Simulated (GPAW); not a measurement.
## CaCu2S2: convergence and level of theory in optics

How far do the settings move the optical read-outs of CaCu2S2?

Main program and level: GPAW 26.7.0; DFT, revPBE, plane-wave PAW (GPAW data sets), scalar-relativistic, RPA, optical limit.

## 1. Set-up

Symmetry: P-3m1, No. 164, trigonal system. Conventional cell: a = 3.940 Å, b = 3.940 Å, c = 6.523 Å, α = 90.00°, β = 90.00°, γ = 120.00°. Cu has 4 S at 2.41 Å nearest. Ca has 6 S at 2.81 Å nearest. Nearest to S lie 4 Cu at 2.41 Å and 3 Ca at 2.81 Å. Farther neighbours and most contacts between anions are not listed.

## 2. Ground state

The self-consistent density comes first; it also tells whether there is a gap, which decides the occupations and the need for a Drude term.

This step: DFT, revPBE, plane-wave PAW (GPAW data sets), scalar-relativistic, ground state (GPAW 26.7.0).

gs.py

```python
from ase import Atoms
from ase.dft.bandgap import bandgap
from gpaw import GPAW, PW, FermiDirac

atoms = Atoms(['Cu', 'Cu', 'Ca', 'S', 'S'],
              cell=[[3.939999960606, 0.000000000000, 0.000000000000],
                    [-1.969999980303, 3.412140056795, 0.000000000000],
                    [0.000000000000, 0.000000000000, 6.523000000000]],
              scaled_positions=[[0.666666666667, 0.333333333333, 0.623510000000],
                                [0.333333333333, 0.666666666667, 0.376490000000],
                                [0.000000000000, 0.000000000000, 0.000000000000],
                                [0.666666666667, 0.333333333333, 0.253700000000],
                                [0.333333333333, 0.666666666667, 0.746300000000]],
              pbc=[True, True, True])
atoms.calc = GPAW(mode=PW(500), xc='revPBE', kpts={'size': (7, 7, 4), 'gamma': True},
                  occupations=FermiDirac(0.05), maxiter=150, txt='gs.txt')
print('energy (eV)', atoms.get_potential_energy())
print('Fermi level (eV)', atoms.calc.get_fermi_level())
print('valence electrons', atoms.calc.get_number_of_electrons())
print('gap (eV)', bandgap(atoms.calc, output=None)[0])
print('direct gap (eV)', bandgap(atoms.calc, direct=True, output=None)[0])
atoms.calc.write('gs.gpw')
```

Run with:

```bash
$ OMP_NUM_THREADS=1 python gs.py
```

Numbers of over 12 decimals in the logs are rounded to 6 here.

The program printed:

```text
__  _  _
 | _ |_)|_||  |
 |__||  | ||/\| - 26.7.0

Versions:
  Python: 3.12.14
  ASE:    3.29.0
  Numpy:  2.5.5
  Scipy:  1.18.1
  Libxc:  7.0.0

Input parameters:
  mode=PW(ecut=500.0),
  kpts=MonkhorstPack(size=(7, 7, 4), gamma=True),
  maxiter=150,
  occupations=Occupations(name='fermi-dirac', width=0.05, fixmagmom=False),
  xc=XC(name='revPBE')

Diagonalizing LCAO Hamiltonian
Converting LCAO to pw mode

         S
[...]
|         14 |         4.787 |     2.000 |
|         15 |         4.972 |     2.000 |
[...]
|         29 |        12.783 |     0.000 |
|         30 |        12.783 |     0.000 |

Gap: 1.157 eV
Transition (v -> c):
  (s=0, k=0, n=21, [0.00, 0.00, 0.00]) -> (s=0, k=0, n=22, [0.00, 0.00, 0.00])
No difference between direct/indirect transitions

--- standard output ---
energy (eV) -20.567439
Fermi level (eV) 7.249932
valence electrons 44.0
gap (eV) 1.156930
direct gap (eV) 1.156930
[key lines of the parts left out:]
Converged in 10 steps
Free energy:     -20.567439
dipole moment: (-6.503405, -11.264228, -21.533864)  # |e|*Ang
```

Wall time 36 s (1 thread of AMD EPYC 9R45, shared host); peak memory 0.2 GiB.

Read-outs, printed or worked out from the files:

| Quantity | Value |
| --- | --- |
| energy | -20.57 eV |
| Fermi energy | 7.250 eV |
| gap on the k-mesh | 1.157 eV |
| direct gap on the mesh | 1.157 eV |
| electrons | 44 |

There is a gap, 1.16 eV on this mesh (points off the mesh can give less), so no carriers' term is needed.

## 3. Bands for the response

The response needs many more empty bands than the density does.

This step: DFT, revPBE, plane-wave PAW (GPAW data sets), scalar-relativistic, bands at fixed density (GPAW 26.7.0).

nscf.py

```python
from ase.dft.bandgap import bandgap
from gpaw import GPAW, FermiDirac

calc = GPAW('gs.gpw').fixed_density(kpts={'size': (12, 12, 6), 'gamma': True}, nbands=58, convergence={'bands': 52},
                                    occupations=FermiDirac(0.001), txt='nscf.txt')
print('gap (eV)', bandgap(calc, output=None)[0])
print('direct gap (eV)', bandgap(calc, direct=True, output=None)[0])
print('top band over the Fermi level (eV)', min(calc.get_eigenvalues(kpt=k)[51] for k in range(len(calc.get_ibz_k_points()))) - calc.get_fermi_level())
calc.write('full.gpw', mode='all')
```

Run with:

```bash
$ OMP_NUM_THREADS=1 python nscf.py
```

The program printed:

```text
Diagonalizing LCAO Hamiltonian
Converting LCAO to pw mode
convergence criteria:
- Maximum integral of absolute [eigenst]ate change: 4e-08 eV^2 / valence electron
maximum number of iterations: 150

SCF iterations
|iter     |      energy | eigst |  dens |
|iter:   1||             | +3.18 |       |
|iter:   2||             | +2.00 |       |
|iter:   3||             | +0.92 |       |
[...]
|iter:  11||             | -6.69 |       |
|iter:  12||             | -7.36 |       |
|iter:  13||             | -7.87c|       |
SCF steps: 13
  __  _  _
 | _ |_)|_||  |
 |__||  | ||/\| - 26.7.0

Versions:
  Python: 3.12.14
  ASE:    3.29.0
  Numpy:  2.5.5
  Scipy:  1.18.1
  Libxc:  7.0.0

Input parameters:
  mode=PW(ecut=500.0),
  convergence={'bands': 52},
  gpts=array([21, 21, 35]),
  kpts=MonkhorstPack(size=(12, 12, 6), gamma=True),
  maxiter=150,
  nbands=58,
  occupations=Occupations(name='fermi-dirac', width=0.001, fixmagmom=False),
  parallel={},
  xc=XC(name='revPBE')

--- standard output ---
gap (eV) 1.156930
direct gap (eV) 1.156930
top band over the Fermi level (eV) 18.926558
```

Wall time 3.4 min (1 thread); peak memory 0.44 GiB.

## 4. Dielectric function, RPA

Transitions between filled and empty bands, summed over the zone, give the optical response, so mesh, band count and broadening shape it.

The induced potential is part of this response.

This step: DFT, revPBE, plane-wave PAW (GPAW data sets), scalar-relativistic, RPA, optical limit (GPAW 26.7.0).

df.py

```python
from gpaw.response.df import DielectricFunction

df = DielectricFunction('full.gpw', frequencies={'type': 'nonlinear', 'domega0': 0.03, 'omega2': 8},
                        ecut=30,
                        eta=0.05,
                        nbands=52,
                        txt='df.txt')
for direction in ['x', 'z']:
    df.get_dielectric_function(xc='RPA', direction=direction, filename=f'df_{direction}.csv')
```

Run with:

```bash
$ OMP_NUM_THREADS=1 python df.py
```

The program printed:

```text
Using integrator: PointIntegrator
NonLinearFrequencyDescriptor(from 0.000 to 62.602 eV, 493 points)
Nonperiodic BCs:  [False False False]
Using integrator: PointIntegrator
NonLinearFrequencyDescriptor(from 0.000 to 62.602 eV, 493 points)
Nonperiodic BCs:  [False False False]

Calculating chi0 body with:
    Ground state adapter containing:
    Number of spins: 1
    Number of kpoints: 864
    Number of irreducible kpoints: 100
    Number of completely occupied states: 22
    Number of partially occupied states: 22

    Linear response parametrization:
    q_c: [0.0, 0.0, 0.0]
[...]
Calculating chi0 optical extensions with:
    Ground state adapter containing:
    Number of spins: 1
    Number of kpoints: 864
    Number of irreducible kpoints: 100
    Number of completely occupied states: 22
    Number of partially occupied states: 22

    Linear response parametrization:
    Number of frequency points: 493
    Planewave cutoff: 30.0
    Number of bands: 52
    Number of planewaves: 35
    Broadening (eta): 0.05
Integrating chi0 head and wings.

Symmetries of q_c:
    Direct symmetries (Uq -> q): 12
    Indirect symmetries (TUq -> q): 0
In total 12 allowed symmetries.

100 groups of equivalent kpoints. 88.425926% reduction.

Integral kind: spectral function wings
```

Elapsed: 39 s, on 1 thread; peak memory 0.32 GiB.

Numbers from this step:

```
electronic dielectric constant ε∞, mean over x, y and z (by symmetry where fewer were run) : 7.756
```

The Im ε has structure finer than the step of the table below, so its rows give means over 0.5 eV, whole bins alone (the curve runs from 0 to 18.9 eV). Peaks (eV: height): E ∥ x 1.59: 2.10, 3.55: 9.11, 4.56: 7.23, 7.15: 7.32; E ∥ z 1.59: 2.79, 3.06: 11.8, 3.38: 11.0, 3.81: 7.93, 7.15: 7.55.

Sum at mesh points, not converged in k; values under the direct gap are tails of Lorentzian lines. The Im ε by photon energy; means over each step:

```
photon energy (eV)   E ∥ x   E ∥ z
               0.5  0.0328  0.0310
               1.0   0.344   0.158
               1.5   0.909    1.17
               2.0    1.77    1.83
               2.5    3.96    2.61
               3.0    7.19    9.82
               3.5    8.21    8.41
               4.0    7.15    6.94
               4.5    6.62    6.67
               5.0    5.54    5.75
               5.5    4.29    5.29
               6.0    5.82    4.99
               6.5    6.65    5.50
               7.0    6.79    6.89
               7.5    5.30    5.03
               8.0    5.34    4.56
               8.5    4.99    4.80
               9.0    4.54    3.98
               9.5    3.21    3.26
              10.0    2.14    2.42
              10.5    1.87    1.99
              11.0    1.68    1.77
              11.5    1.73    1.85
              12.0    1.59    1.80
              12.5    1.60    1.62
              13.0    1.26    1.55
              13.5    1.16    1.25
              14.0    1.01    1.11
              14.5   0.867   0.908
              15.0   0.686   0.824
              15.5   0.641   0.902
              16.0   0.728   0.995
              16.5   0.699    1.03
              17.0   0.654    1.00
              17.5   0.618   0.846
              18.0   0.618   0.665
              18.5   0.713   0.582
```

## 5. Bootstrap kernel with scissors of 1 eV

A long-range kernel whose strength is iterated with ε.

This step: DFT, revPBE, plane-wave PAW (GPAW data sets), scalar-relativistic, linear-response TDDFT with the bootstrap kernel, optical limit (GPAW 26.7.0).

df.py

```python
from gpaw.response.df import DielectricFunction

df = DielectricFunction('full.gpw', frequencies={'type': 'nonlinear', 'domega0': 0.03, 'omega2': 8},
                        ecut=30,
                        eta=0.05,
                        nbands=52,
                        eshift=1,
                        txt='df.txt')
for direction in ['x']:
    df.get_dielectric_function(xc='Bootstrap', direction=direction, filename=f'df_{direction}.csv')
```

Run with:

```bash
$ OMP_NUM_THREADS=1 python df.py
```

The program printed:

```text
Using integrator: PointIntegrator
NonLinearFrequencyDescriptor(from 0.000 to 62.602 eV, 493 points)
Nonperiodic BCs:  [False False False]
Using integrator: PointIntegrator
NonLinearFrequencyDescriptor(from 0.000 to 62.602 eV, 493 points)
Nonperiodic BCs:  [False False False]

Calculating chi0 body with:
    Ground state adapter containing:
    Number of spins: 1
    Number of kpoints: 864
    Number of irreducible kpoints: 100
    Number of completely occupied states: 22
    Number of partially occupied states: 22

    Linear response parametrization:
    q_c: [0.0, 0.0, 0.0]
[...]
Calculating chi0 optical extensions with:
    Ground state adapter containing:
    Number of spins: 1
    Number of kpoints: 864
    Number of irreducible kpoints: 100
    Number of completely occupied states: 22
    Number of partially occupied states: 22

    Linear response parametrization:
    Number of frequency points: 493
    Planewave cutoff: 30.0
    Number of bands: 52
    Number of planewaves: 35
    Broadening (eta): 0.05
Integrating chi0 head and wings.

Symmetries of q_c:
    Direct symmetries (Uq -> q): 12
    Indirect symmetries (TUq -> q): 0
In total 12 allowed symmetries.

100 groups of equivalent kpoints. 88.425926% reduction.

Integral kind: spectral function wings
```

Wall time 40 s (1 thread); peak memory 0.31 GiB.

Numbers from this step:

* electronic dielectric constant ε∞ along x: 7.277

The sum runs over mesh points 0.16 Å⁻¹ apart with no interpolation, so peaks are partly noise of the mesh and static values carry its error.

The Im ε has structure finer than the step of the table below, so its rows give means over 0.5 eV, whole bins alone (the curve runs from 0 to 18.9 eV). Peaks (eV: height): base run 1.59: 2.10, 3.55: 9.11, 4.56: 7.23, 7.15: 7.32; bootstrap kernel with scissors of 1 eV 2.59: 3.07, 3.22: 4.90, 4.52: 10.9, 5.56: 7.81, 7.15: 7.66.

The runs together. The Im ε by photon energy; means over each step:

```
photon energy (eV)  base run  bootstrap kernel with scissors of 1 eV
               0.5    0.0328                                  0.0145
               1.0     0.344                                  0.0332
               1.5     0.909                                  0.0673
               2.0      1.77                                   0.500
               2.5      3.96                                    1.34
               3.0      7.19                                    2.71
               3.5      8.21                                    6.41
               4.0      7.15                                    10.2
               4.5      6.62                                    10.1
               5.0      5.54                                    7.95
               5.5      4.29                                    7.16
               6.0      5.82                                    5.67
               6.5      6.65                                    4.65
               7.0      6.79                                    6.53
               7.5      5.30                                    6.89
               8.0      5.34                                    6.64
               8.5      4.99                                    4.96
               9.0      4.54                                    5.08
               9.5      3.21                                    4.56
              10.0      2.14                                    4.03
              10.5      1.87                                    2.79
              11.0      1.68                                    1.92
              11.5      1.73                                    1.71
              12.0      1.59                                    1.57
              12.5      1.60                                    1.63
              13.0      1.26                                    1.50
              13.5      1.16                                    1.50
              14.0      1.01                                    1.19
              14.5     0.867                                    1.10
              15.0     0.686                                   0.957
              15.5     0.641                                   0.825
              16.0     0.728                                   0.659
              16.5     0.699                                   0.622
              17.0     0.654                                   0.710
              17.5     0.618                                   0.681
              18.0     0.618                                   0.639
              18.5     0.713                                   0.605
```

ε∞ along x goes from 7.72 to 7.28, at about the same cost with the bands' step included (this step alone took 40 s, against 39 s). Kernel and scissors change together here, so their effects are mixed. The two runs hold different numbers of directions, so their times don't compare closely.

## 6. Fewer bands

The geometry of step 4 again, with the band count changed.

How many empty bands does the window need?

This step: DFT, revPBE, plane-wave PAW (GPAW data sets), scalar-relativistic, RPA, optical limit (GPAW 26.7.0).

df.py

```python
from gpaw.response.df import DielectricFunction

df = DielectricFunction('full.gpw', frequencies={'type': 'nonlinear', 'domega0': 0.03, 'omega2': 8},
                        ecut=30,
                        eta=0.05,
                        nbands=32,
                        txt='df.txt')
for direction in ['x']:
    df.get_dielectric_function(xc='RPA', direction=direction, filename=f'df_{direction}.csv')
```

Run with:

```bash
$ OMP_NUM_THREADS=1 python df.py
```

The program printed:

```text
Using integrator: PointIntegrator
NonLinearFrequencyDescriptor(from 0.000 to 49.462 eV, 464 points)
Nonperiodic BCs:  [False False False]
Using integrator: PointIntegrator
NonLinearFrequencyDescriptor(from 0.000 to 49.462 eV, 464 points)
Nonperiodic BCs:  [False False False]

Calculating chi0 body with:
    Ground state adapter containing:
    Number of spins: 1
    Number of kpoints: 864
    Number of irreducible kpoints: 100
    Number of completely occupied states: 22
    Number of partially occupied states: 22

    Linear response parametrization:
    q_c: [0.0, 0.0, 0.0]
[...]
Calculating chi0 optical extensions with:
    Ground state adapter containing:
    Number of spins: 1
    Number of kpoints: 864
    Number of irreducible kpoints: 100
    Number of completely occupied states: 22
    Number of partially occupied states: 22

    Linear response parametrization:
    Number of frequency points: 464
    Planewave cutoff: 30.0
    Number of bands: 32
    Number of planewaves: 35
    Broadening (eta): 0.05
Integrating chi0 head and wings.

Symmetries of q_c:
    Direct symmetries (Uq -> q): 12
    Indirect symmetries (TUq -> q): 0
In total 12 allowed symmetries.

100 groups of equivalent kpoints. 88.425926% reduction.

Integral kind: spectral function wings
```

The job ended after 19 s (1 thread; peak memory 0.31 GiB).

Numbers from this step:

| Property | Result |
| --- | --- |
| electronic dielectric constant ε∞ along x | 7.410 |

The runs together. Table of Im ε by photon energy; read off at these points:

```
photon energy (eV)  base run  fewer bands
              0.00         0            0
              0.50    0.0311       0.0309
              1.00     0.176        0.176
              1.50     0.898        0.893
              2.00      1.74         1.73
              2.50      3.98         3.94
              3.00      7.18         7.13
              3.50      8.72         8.65
              4.00      7.11         7.10
              4.50      6.66         6.66
              4.56      7.22         7.23
              5.00      4.89         4.93
              5.50      4.46         4.48
              6.00      5.50         5.45
              6.18      7.00         6.99
              6.50      7.05         7.09
              7.00      7.13         7.27
              7.15      7.32         7.56
              7.50      5.04         5.27
              8.00      5.31         5.25
              8.50      4.67            -
              9.00      4.72            -
              9.50      3.20            -
             10.00      2.00            -
             10.50      1.85            -
             11.00      1.66            -
             11.50      1.77            -
             12.00      1.54            -
             12.50      1.68            -
             13.00      1.28            -
             13.50      1.17            -
             14.00      1.01            -
             14.50     0.880            -
             15.00     0.682            -
             15.50     0.629            -
             16.00     0.759            -
             16.50     0.700            -
             17.00     0.640            -
             17.50     0.621            -
             18.00     0.611            -
             18.50     0.725            -
```

ε∞ along x goes from 7.72 to 7.41, at about the same cost with the bands' step included (this step alone took 19 s, against 39 s). The two runs hold different numbers of directions, so their times don't compare closely.

(Continued in part 2 of 2.)

[Machine, clock and banner lines and Python warnings are left out of the logs.]

[Logs are printed without paths, hosts, clocks, repeated set-up lines and the standing remarks that a program may print on its own settings, such as how far it seeks lower states.]

[Hosts, paths, dates, database ids (printed as entryN), source tags and the programs' standing remarks are cut or masked in the printed files.]
